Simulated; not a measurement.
## Ba_Sn (−2) in a 64-atom cell of BaSnF6 (R-3)

Aim: the structure, spin and electronic states of Ba_Sn in BaSnF6 (R-3) with charge −2. The model is a cell of 64 host atoms with 1 Sn taken out and 1 Ba put in.

Program: an electronic-structure code. Level of theory: plane-wave PAW DFT, PBEsol; relaxation and single points of a defect supercell at fixed charge in a uniform background. Results are calculated unless marked as measured.

### 1. The structure

The cell holds 64 atoms: 9 Ba, 7 Sn and 48 F. Cell: a = 9.874 Å, b = 9.874 Å, c = 9.874 Å, α = 97.5°, β = 97.5°, γ = 97.5°. It derives from BaSnF6 (space group R-3). Nearest the centre at fractional (0.750, 0.750, 0.750): Ba58 at 0.00 Å, F64 at 1.98 Å, F59 at 1.98 Å, F63 at 1.98 Å, F62 at 1.98 Å, F60 at 1.98 Å, F61 at 1.98 Å, F29 at 3.65 Å. The cell carries charge −2.

Known beforehand: the electronic dielectric constant, (2.44, 2.44, 2.55), and the static one, (10.54, 10.54, 10.08), computed on the host (DFPT, PBEsol).

The cell's shortest repeat is 9.9 Å.

### 2. Geometry, PBEsol

Random displacements of about 0.08 Å break the site symmetry at the start, so that the relaxation can reach a distorted minimum if there is one. Forces are taken at the zone centre alone. The cell holds 2 electrons more than the neutral one, with a uniform background that keeps it neutral on the whole.

A first try with fixed occupations did not converge (100 cycles in all, 52 s). This run has a Fermi–Dirac width of 0.01 eV.

File qm2.relax_smeared/input.yaml:

```yaml
crystal:
  lattice:
    - [7.42103056, 4.28453396, 4.90544125]
    - [-7.42103056, 4.28453396, 4.90544125]
    - [0.0, -8.56906801, 4.90544116]
  atoms:
    - { symbol: Ba, position: [0.0, 0.0, 0.0] }
    - { symbol: Sn, position: [0.25, 0.25, 0.25] }
    - { symbol: F, position: [0.1293101, 0.08510927, 0.28427489] }
    - { symbol: F, position: [0.28427489, 0.1293101, 0.08510927] }
    - { symbol: F, position: [0.41489073, 0.21572511, 0.3706899] }
    - { symbol: F, position: [0.21572511, 0.3706899, 0.41489073] }
    - { symbol: F, position: [0.3706899, 0.41489073, 0.21572511] }
    - { symbol: F, position: [0.08510927, 0.28427489, 0.1293101] }
    - { symbol: Ba, position: [0.0, 0.0, 0.5] }
    - { symbol: Sn, position: [0.25, 0.25, 0.75] }
    - { symbol: F, position: [0.1293101, 0.08510927, 0.78427489] }
    - { symbol: F, position: [0.28427489, 0.1293101, 0.58510927] }
    - { symbol: F, position: [0.41489073, 0.21572511, 0.8706899] }
    - { symbol: F, position: [0.21572511, 0.3706899, 0.91489073] }
    - { symbol: F, position: [0.3706899, 0.41489073, 0.71572511] }
    - { symbol: F, position: [0.08510927, 0.28427489, 0.6293101] }
    - { symbol: Ba, position: [0.0, 0.5, 0.0] }
    - { symbol: Sn, position: [0.25, 0.75, 0.25] }
    - { symbol: F, position: [0.1293101, 0.58510927, 0.28427489] }
    - { symbol: F, position: [0.28427489, 0.6293101, 0.08510927] }
    - { symbol: F, position: [0.41489073, 0.71572511, 0.3706899] }
    - { symbol: F, position: [0.21572511, 0.8706899, 0.41489073] }
    - { symbol: F, position: [0.3706899, 0.91489073, 0.21572511] }
    - { symbol: F, position: [0.08510927, 0.78427489, 0.1293101] }
    - { symbol: Ba, position: [0.0, 0.5, 0.5] }
    - { symbol: Sn, position: [0.25, 0.75, 0.75] }
    - { symbol: F, position: [0.1293101, 0.58510927, 0.78427489] }
    - { symbol: F, position: [0.28427489, 0.6293101, 0.58510927] }
    - { symbol: F, position: [0.41489073, 0.71572511, 0.8706899] }
    - { symbol: F, position: [0.21572511, 0.8706899, 0.91489073] }
    - { symbol: F, position: [0.3706899, 0.91489073, 0.71572511] }
    - { symbol: F, position: [0.08510927, 0.78427489, 0.6293101] }
    - { symbol: Ba, position: [0.5, 0.0, 0.0] }
    - { symbol: Sn, position: [0.75, 0.25, 0.25] }
    - { symbol: F, position: [0.6293101, 0.08510927, 0.28427489] }
    - { symbol: F, position: [0.78427489, 0.1293101, 0.08510927] }
    - { symbol: F, position: [0.91489073, 0.21572511, 0.3706899] }
    - { symbol: F, position: [0.71572511, 0.3706899, 0.41489073] }
    - { symbol: F, position: [0.8706899, 0.41489073, 0.21572511] }
    - { symbol: F, position: [0.58510927, 0.28427489, 0.1293101] }
    - { symbol: Ba, position: [0.5, 0.0, 0.5] }
    - { symbol: Sn, position: [0.75, 0.25, 0.75] }
    - { symbol: F, position: [0.6293101, 0.08510927, 0.78427489] }
    - { symbol: F, position: [0.78427489, 0.1293101, 0.58510927] }
    - { symbol: F, position: [0.91489073, 0.21572511, 0.8706899] }
    - { symbol: F, position: [0.71572511, 0.3706899, 0.91489073] }
    - { symbol: F, position: [0.8706899, 0.41489073, 0.71572511] }
    - { symbol: F, position: [0.58510927, 0.28427489, 0.6293101] }
    - { symbol: Ba, position: [0.5, 0.5, 0.0] }
    - { symbol: Sn, position: [0.75, 0.75, 0.25] }
    - { symbol: F, position: [0.6293101, 0.58510927, 0.28427489] }
    - { symbol: F, position: [0.78427489, 0.6293101, 0.08510927] }
    - { symbol: F, position: [0.91489073, 0.71572511, 0.3706899] }
    - { symbol: F, position: [0.71572511, 0.8706899, 0.41489073] }
    - { symbol: F, position: [0.8706899, 0.91489073, 0.21572511] }
    - { symbol: F, position: [0.58510927, 0.78427489, 0.1293101] }
    - { symbol: Ba, position: [0.5, 0.5, 0.5] }
    - { symbol: Ba, position: [0.75, 0.75, 0.75] }
    - { symbol: F, position: [0.6293101, 0.58510927, 0.78427489] }
    - { symbol: F, position: [0.78427489, 0.6293101, 0.58510927] }
    - { symbol: F, position: [0.91489073, 0.71572511, 0.8706899] }
    - { symbol: F, position: [0.71572511, 0.8706899, 0.91489073] }
    - { symbol: F, position: [0.8706899, 0.91489073, 0.71572511] }
    - { symbol: F, position: [0.58510927, 0.78427489, 0.6293101] }
  host:
    repeats: [2, 2, 2]
    atoms:
      - { symbol: Ba, position: [0.0, 0.0, 0.0] }
      - { symbol: Sn, position: [0.5, 0.5, 0.5] }
      # ... 6 more atoms of the perfect host
total_charge: -2
basis:
  ecutwfc: 420
  xc_grid: 2
hamiltonian:
  xc: pbesol
kpoints:
  mp_grid: { grid: [1, 1, 1] }
scf:
  occupations: { method: fermi_dirac, width: 0.01 }
  max_iter: 100
output:
  forces: true
  charged_corrections:
    epsilon: [2.44, 2.44, 2.55]
    static_epsilon: [10.54, 10.54, 10.08]
    defect_position: [0.75, 0.75, 0.75]
relax:
  f_tol: 0.02
  max_steps: 80
  random_displacement: { amplitude: 0.08, seed: 2470 }
checkpoint:
  write: "../qm2.relax_smeared.run"
  compress: false
  write_wavefunctions: true
  write_every: 100000
```

Launch:

```sh
$ dft run input.yaml --threads 4 --pin off --max-ram 6594MiB --backend cpu --events-out ev --progress --plain --runs-dir out
```

Numbers of over 12 decimals in the logs are rounded to 6 here.

What it wrote:

```text
[... repeated set-up lines and file paths are left out, and long positions are rounded to six places ...]
Engine: dft, aarch64-unknown-linux-gnu
Pseudopotentials: kind: paw
Pseudopotential: Ba, paw, valence charge 10, recommended cutoff 420 eV (normal), Ba.paw
Pseudopotential: Sn, paw, valence charge 14, recommended cutoff 420 eV (normal), Sn.paw
Pseudopotential: F, paw, valence charge 7, recommended cutoff 420 eV (normal), F.paw
Functional definition: PBEsol
  exchange = pbesol_x
  correlation = pbesol_c
Crystal: 64 atoms, lattice volume = 935.830 Å³
Basis set: ecut = 420 eV, 18341 PW (Γ), exchange–correlation on 144×144×144 points (8 copies of the dense FFT grid, shifted against one another)
Bands: 327, of which v1, the nominal top of the filled ones, is band 263 counted from 1 (262 counted from 0)
Symmetry: 1 space group operations
k-points: 1
Non-local potential: Ba, projectors of the file, l = 0: 3, l = 1: 2, l = 2: 2, l = 3: 2
Non-local potential: Sn, projectors of the file, l = 0: 2, l = 1: 2, l = 2: 2, l = 3: 2
Non-local potential: F, projectors of the file, l = 0: 2, l = 1: 2, l = 2: 1
PAW form: soft (Blöchl's): semilocal exchange-correlation on the pseudo side does not see the compensation charge
PAW frozen core: Ba, regenerated for the run's functional, and the local potential with it (the file was generated under x = pbe(κ = 0.804, μ = 0.219515), c = pbe(β = 0.066725))
PAW frozen core: Sn, regenerated for the run's functional, and the local potential with it (the file was generated under x = pbe(κ = 0.804, μ = 0.219515), c = pbe(β = 0.066725))
PAW frozen core: F, regenerated for the run's functional, and the local potential with it (the file was generated under x = pbe(κ = 0.804, μ = 0.219515), c = pbe(β = 0.066725))
PAW one-centre angular grid: Ba, 194 points (default); XC on 64 Gauss nodes
PAW one-centre angular grid: Sn, 590 points (default); XC on 64 Gauss nodes
PAW one-centre angular grid: F, 110 points (default); XC on 64 Gauss nodes
Initial density: superposition of atomic densities (neutral atoms scaled as one to the charged cell's electrons: chi_scale 0, normalization atom), corrected by the library's trained network
Initial wavefunctions: pseudopotential atomic-orbital guess
Functional: x = pbesol(κ = 0.804, μ = 0.123457), c = pbesol(β = 0.046)
SCF iter   1: F=—  HF=-132873.466960 eV  |F-HF|=—  |Δ(HF+E_count)|=         —  Δρ=3.22e-2  dr2=1.24e1  ethr=1.77e-3  ⟨swp⟩=8.0  Hψ=1614  notcnv=0  defer=29
preconditioner: auto → Resta (q_TF=auto, 2.479 Å⁻¹)  ε∞=3.4  [insulator: Δε(μ)=1.908 eV  Ē_g=17.937 eV  σ=0.010 eV  W_gap=1.00  n_scr=224 (ndim 8)  ℏωp=27.8 eV  f_vac=0.062  D(μ)=0.00/eV (n_scr^D=0)  ε∞_Penn≈3.4]
SCF iter   2: F=—  HF=-132870.111410 eV  |F-HF|=—  |Δ(HF+E_count)|=    3.36e0  Δρ=2.47e-2  dr2=6.21e0  ethr=1.77e-3  ⟨swp⟩=3.0  Hψ=557  notcnv=0  defer=57
SCF iter   3: F=—  HF=-132870.671961 eV  |F-HF|=—  |Δ(HF+E_count)|=   5.61e-1  Δρ=1.47e-2  dr2=4.79e0  ethr=1.18e-3  ⟨swp⟩=2.0  Hψ=619  notcnv=0  defer=57
SCF iter   4: F=—  HF=-132870.160200 eV  |F-HF|=—  |Δ(HF+E_count)|=   5.12e-1  Δρ=1.22e-2  dr2=3.45e0  ethr=9.10e-4  ⟨swp⟩=1.0  Hψ=377  notcnv=0  defer=57
SCF iter   5: F=—  HF=-132870.152789 eV  |F-HF|=—  |Δ(HF+E_count)|=   7.41e-3  Δρ=1.64e-2  dr2=5.22e0  ethr=6.56e-4  ⟨swp⟩=2.0  Hψ=295  notcnv=0  defer=57
SCF iter   6: F=—  HF=-132869.892128 eV  |F-HF|=—  |Δ(HF+E_count)|=   2.61e-1  Δρ=1.56e-2  dr2=4.64e0  ethr=6.56e-4  ⟨swp⟩=2.0  Hψ=378  notcnv=0  defer=57
SCF iter   7: F=—  HF=-132869.717099 eV  |F-HF|=—  |Δ(HF+E_count)|=   1.75e-1  Δρ=9.23e-3  dr2=1.75e0  ethr=6.56e-4  ⟨swp⟩=2.0  Hψ=271  notcnv=0  defer=57
SCF iter   8: F=—  HF=-132869.703061 eV  |F-HF|=—  |Δ(HF+E_count)|=   1.40e-2  Δρ=8.62e-3  dr2=1.53e0  ethr=3.33e-4  ⟨swp⟩=1.0  Hψ=377  notcnv=0  defer=57
SCF iter   9: F=—  HF=-132869.681689 eV  |F-HF|=—  |Δ(HF+E_count)|=   2.14e-2  Δρ=2.99e-3  dr2=1.60e-1  ethr=2.91e-4  ⟨swp⟩=1.0  Hψ=270  notcnv=0  defer=57
SCF iter  10: F=—  HF=-132869.685825 eV  |F-HF|=—  |Δ(HF+E_count)|=   4.14e-3  Δρ=5.79e-3  dr2=6.77e-1  ethr=3.04e-5  ⟨swp⟩=1.0  Hψ=270  notcnv=0  defer=57  recentre
SCF iter  11: F=—  HF=-132869.680389 eV  |F-HF|=—  |Δ(HF+E_count)|=   5.44e-3  Δρ=2.25e-3  dr2=9.91e-2  ethr=3.04e-5  ⟨swp⟩=1.0  Hψ=270  notcnv=0  defer=57
SCF iter  12: F=—  HF=-132869.682137 eV  |F-HF|=—  |Δ(HF+E_count)|=   1.75e-3  Δρ=3.94e-3  dr2=3.12e-1  ethr=1.88e-5  ⟨swp⟩=1.0  Hψ=270  notcnv=0  defer=57  recentre
SCF iter  13: F=—  HF=-132869.679700 eV  |F-HF|=—  |Δ(HF+E_count)|=   2.44e-3  Δρ=1.41e-4  dr2=2.06e-4  ethr=1.88e-5  ⟨swp⟩=1.0  Hψ=270  notcnv=0  defer=57
SCF iter  14: F=—  HF=-132869.680932 eV  |F-HF|=—  |Δ(HF+E_count)|=   1.23e-3  Δρ=1.05e-4  dr2=1.99e-4  ethr=3.92e-8  ⟨swp⟩=2.0  Hψ=481  notcnv=0  defer=57
SCF iter  15: F=-132869.680925 eV  HF=-132869.680931 eV  |F-HF|=5.95e-6  |Δ(HF+E_count)|=   1.29e-6  Δρ=3.00e-5  dr2=7.61e-6  ethr=1.90e-9  ⟨swp⟩=3.0  Hψ=1120  notcnv=0
SCF 1 converged in 15 iterations: F = -132869.680925 eV  dr2 = 7.61e-6
  greatest PAW one-centre occupation: 0.998 electrons in one spin orbital (limit 2), on the Sn atom at site 1 (counted from 0), in its partial waves of l = 2
relax step   1: F+E_penalty+E_count = -132869.68092473 eV  Δ(F+E_penalty+E_count) = +0.000e0 eV  max|allowed force component| = 8.941e0 eV/Å  Δτ_max = 0.0000 Å  (15 SCF iters, dr2 threshold 1.00e-5 eV, accepted)
[... the SCF cycles and remarks between the steps are left out from here to the last step ...]
relax step   2: F+E_penalty+E_count = -132878.82405553 eV  Δ(F+E_penalty+E_count) = -9.143e0 eV  max|allowed force component| = 5.027e0 eV/Å  Δτ_max = 0.1945 Å  (7 SCF iters, dr2 threshold 1.00e-4 eV, accepted)
relax step   3: F+E_penalty+E_count = -132882.92626520 eV  Δ(F+E_penalty+E_count) = -4.102e0 eV  max|allowed force component| = 1.357e0 eV/Å  Δτ_max = 0.1942 Å  (6 SCF iters, dr2 threshold 1.00e-4 eV, accepted)
relax step   4: F+E_penalty+E_count = -132884.01121283 eV  Δ(F+E_penalty+E_count) = -1.085e0 eV  max|allowed force component| = 3.722e-1 eV/Å  Δτ_max = 0.2000 Å  (6 SCF iters, dr2 threshold 1.00e-4 eV, accepted)
relax step   5: F+E_penalty+E_count = -132884.19646103 eV  Δ(F+E_penalty+E_count) = -1.852e-1 eV  max|allowed force component| = 2.735e-1 eV/Å  Δτ_max = 0.2000 Å  (7 SCF iters, dr2 threshold 1.01e-5 eV, accepted)
relax step   6: F+E_penalty+E_count = -132884.25150826 eV  Δ(F+E_penalty+E_count) = -5.505e-2 eV  max|allowed force component| = 5.732e-2 eV/Å  Δτ_max = 0.1162 Å  (7 SCF iters, dr2 threshold 5.63e-6 eV, accepted)
SCF iter   1: F=—  HF=-132884.267247 eV  |F-HF|=—  |Δ(HF+E_count)|=         —  Δρ=2.77e-3  dr2=3.83e-2  ethr=7.51e-5  ⟨swp⟩=6.0  Hψ=1048  notcnv=0  defer=33
SCF iter   2: F=—  HF=-132884.255946 eV  |F-HF|=—  |Δ(HF+E_count)|=   1.13e-2  Δρ=1.24e-3  dr2=7.58e-3  ethr=7.28e-6  ⟨swp⟩=2.0  Hψ=596  notcnv=0  defer=57
SCF iter   3: F=—  HF=-132884.254053 eV  |F-HF|=—  |Δ(HF+E_count)|=   1.89e-3  Δρ=3.34e-4  dr2=7.30e-4  ethr=1.44e-6  ⟨swp⟩=2.0  Hψ=532  notcnv=0  defer=57
SCF iter   4: F=—  HF=-132884.253908 eV  |F-HF|=—  |Δ(HF+E_count)|=   1.45e-4  Δρ=1.16e-4  dr2=9.67e-5  ethr=1.39e-7  ⟨swp⟩=2.0  Hψ=461  notcnv=0  defer=57
SCF iter   5: F=—  HF=-132884.255182 eV  |F-HF|=—  |Δ(HF+E_count)|=   1.27e-3  Δρ=2.59e-5  dr2=8.53e-6  ethr=1.84e-8  ⟨swp⟩=2.0  Hψ=525  notcnv=0  defer=57
SCF iter   6: F=—  HF=-132884.255184 eV  |F-HF|=—  |Δ(HF+E_count)|=   2.01e-6  Δρ=1.23e-5  dr2=1.03e-6  ethr=1.62e-9  ⟨swp⟩=2.0  Hψ=525  notcnv=0  defer=57
SCF iter   7: F=—  HF=-132884.255184 eV  |F-HF|=—  |Δ(HF+E_count)|=   2.98e-7  Δρ=6.96e-6  dr2=2.87e-7  ethr=1.95e-10  ⟨swp⟩=2.0  Hψ=525  notcnv=0  defer=57
SCF iter   8: F=-132884.255184 eV  HF=-132884.255184 eV  |F-HF|=9.95e-9  |Δ(HF+E_count)|=   2.81e-8  Δρ=1.06e-6  dr2=1.10e-8  ethr=1.90e-11  ⟨swp⟩=4.0  Hψ=1095  notcnv=0
SCF 7 converged in 8 iterations: F = -132884.255184 eV  dr2 = 1.10e-8
relax step   7: F+E_penalty+E_count = -132884.25518413 eV  Δ(F+E_penalty+E_count) = -3.676e-3 eV  max|allowed force component| = 5.892e-3 eV/Å  Δτ_max = 0.0410 Å  (8 SCF iters, accepted)
NSCF: frozen V_eff on 1 k-points
the band table was solved once a step of the walk had ended and its energy, with any forces and stress, was formed, with the checks that follow a solve (1359 applications of the Hamiltonian). They found nothing against the state; [...]
SCF converged after 8 iterations
Free energy (F): -132884.255184 eV
Harris-Foulkes:  -132884.255184 eV  (|F-HF|=9.95e-9)
Internal energy: -132884.255184 eV  (E = F + TS)
E sigma→0 (E₀):  -132884.255184 eV
Fermi energy:    6.638508 eV
--- Per-component energies (eV) ---
  E_band       = -2618.286333
  E_kinetic    = 12770.624503
  E_local      = -39321.619200  (includes V_loc(G=0)·N_el)
  E_nonlocal   = 3880.619556
  E_hartree    = 16470.107391
  E_xc         = -7927.734084
  E_vxc        = -6769.209567  (∫ρ·V_xc dr)
  E_paw        = -84109.297710  (= ΣΔE_a)
  E_vpaw       = -6119.010530  (= ΣTr[D̂ρ^β])
  E_aug_tail   = 0.097399  (compensation charges beyond the density's cutoff)
  E_ewald      = -34652.447063
  E_core_change = 5.394023  (= ΣΔE_core)
  E_smearing   = -0.000000  (= −TS)
  E_closure    = 0.000000  (closes the sum)
  E_deformation_potential = -29.345954  (in the stress; not in F)
  Σ components = -132884.255184   (vs F -132884.255184, Δ=0.00e0)
--- Forces (eV/Å), atoms counted from 1 ---
  atom   1  Ba    -0.00052829    -0.00073059    -0.00368156
  atom   2  Sn    -0.00119948     0.00001017     0.00078624
  [... 40 atoms left out ...]
  atom  43  F     -0.00029934    -0.00221019     0.00006912
  [... 3 atoms left out ...]
  atom  47  F      0.00350568     0.00189950    -0.00256704
  [... 6 atoms left out ...]
  atom  54  F     -0.00347781    -0.00107943    -0.00100215
  [... 3 atoms left out ...]
  atom  58  Ba    -0.00261861     0.00269469    -0.00312486
  atom  59  F      0.00070922     0.00219815     0.00069323
  atom  60  F     -0.00103864    -0.00065127    -0.00122040
  atom  61  F     -0.00339901     0.00078506    -0.00038594
  atom  62  F     -0.00021367    -0.00065540     0.00310595
  atom  63  F     -0.00029632     0.00203564     0.00334156
  atom  64  F     -0.00140452    -0.00000802    -0.00328193
  max |Σ_I F_I| component: 4.04e-5 eV/Å
--- Charged-cell corrections in eV (Makov–Payne, q = -2.000 e, ε = [10.540, 10.540, 10.080]) ---
  F (periodic)     = -132884.255184  (uncorrected; the corrections below are reported, never added to it)
  E_corr1          = +0.806604  (monopole, q²α_M/2ε̄L, of the cell on which ε is isotropic)
  F Makov-Payne    = -132883.448580  (F + E_corr1; no measured alignment; for a localised charge, not one spread in a band: unchecked)
  no potential alignment in this run, which stands beside a crystal: run the host's input off dft write-host-input, and read the two finished runs by dft place-levels (neither reads a slab, a wire or a sheet, whose cell leaves a vacuum)
--- Band table (eV) ---
  k-point 0: bands = ["-19.6038", "-19.5672", "-19.5670", "-19.5363", [... 319 left out ...] "14.9567", "15.0941", "15.1959", "15.1965"]
--- Relaxed structure (7 steps of the walk, 7 accepted, 0 SCFs on fresh bases) ---
  F+E_penalty+E_count = -132884.25518413 eV   max|allowed force component| = 5.892e-3 eV/Å
  atoms:
    - { symbol: Ba, position: [-0.005352, -0.004816, -0.005055] }
    - { symbol: Sn, position: [0.249485, 0.249382, 0.250063] }
    [... 40 atoms left out ...]
    - { symbol: F, position: [0.637310, 0.079939, 0.786384] }
    [... 3 atoms left out ...]
    - { symbol: F, position: [0.861035, 0.421076, 0.714033] }
    [... 6 atoms left out ...]
    - { symbol: F, position: [0.713162, 0.861791, 0.419612] }
    [... 3 atoms left out ...]
    - { symbol: Ba, position: [0.750333, 0.747498, 0.751167] }
    - { symbol: F, position: [0.595827, 0.535933, 0.773661] }
    - { symbol: F, position: [0.773464, 0.597241, 0.536825] }
    - { symbol: F, position: [0.963659, 0.725637, 0.903297] }
    - { symbol: F, position: [0.725445, 0.902158, 0.962021] }
    - { symbol: F, position: [0.901114, 0.961095, 0.725846] }
    - { symbol: F, position: [0.538468, 0.773605, 0.598107] }
```

Run time: 59 s. Hardware: 4 threads of Arm Neoverse V2, shared host; peak memory 1.3 GiB; 3.7 min of CPU time.

The steps of the relaxation:

```tsv
step	energy less that of the first step (eV)	largest force component (eV/Å)
1	0.0000	8.9415
2	-9.1431	5.0267
3	-13.2453	1.3572
4	-14.3303	0.3722
5	-14.5155	0.2735
6	-14.5706	0.0573
7	-14.5743	0.0059
```

The atoms that moved most (Å, from the sites as typed, ahead of the random displacement, the mean shift of all atoms taken out):

```tsv
atom	dx	dy	dz	length
F61	0.290	-0.026	0.453	0.539
F59	0.119	-0.261	-0.452	0.535
F60	0.160	0.232	-0.442	0.524
F62	-0.159	-0.225	0.439	0.518
F63	-0.115	0.244	0.431	0.509
F64	-0.265	0.024	-0.429	0.504
F24	-0.156	-0.097	0.243	0.305
F15	-0.164	0.086	-0.242	0.305
```

The largest force component ends at 0.0059 eV/Å, within the tolerance of 0.02 eV/Å. The energy fell by 14.57 eV, counted from the randomly displaced start.

Neighbours of Ba58 at the end:

```tsv
atom	distance (Å)
F61	2.474
F59	2.474
F60	2.476
F62	2.476
F63	2.479
F64	2.479
F47	3.525
F52	3.527
F32	3.555
F29	3.564
```

(Part 1 of 2 ends here.)

[Logs are printed without paths, hosts, clocks, repeated set-up lines and the standing remarks that a program may print on its own settings, such as how far it seeks lower states.]

[Hosts, paths, dates, database ids (printed as entryN), source tags and the programs' standing remarks are cut or masked in the printed files.]

[A defect's name tells the site on which it was built; relaxed atoms can leave that site.]

[For some hosts the program warned that the k-mesh of the response run may be too coarse for force constants and the static dielectric constant; such warnings are not shown here.]
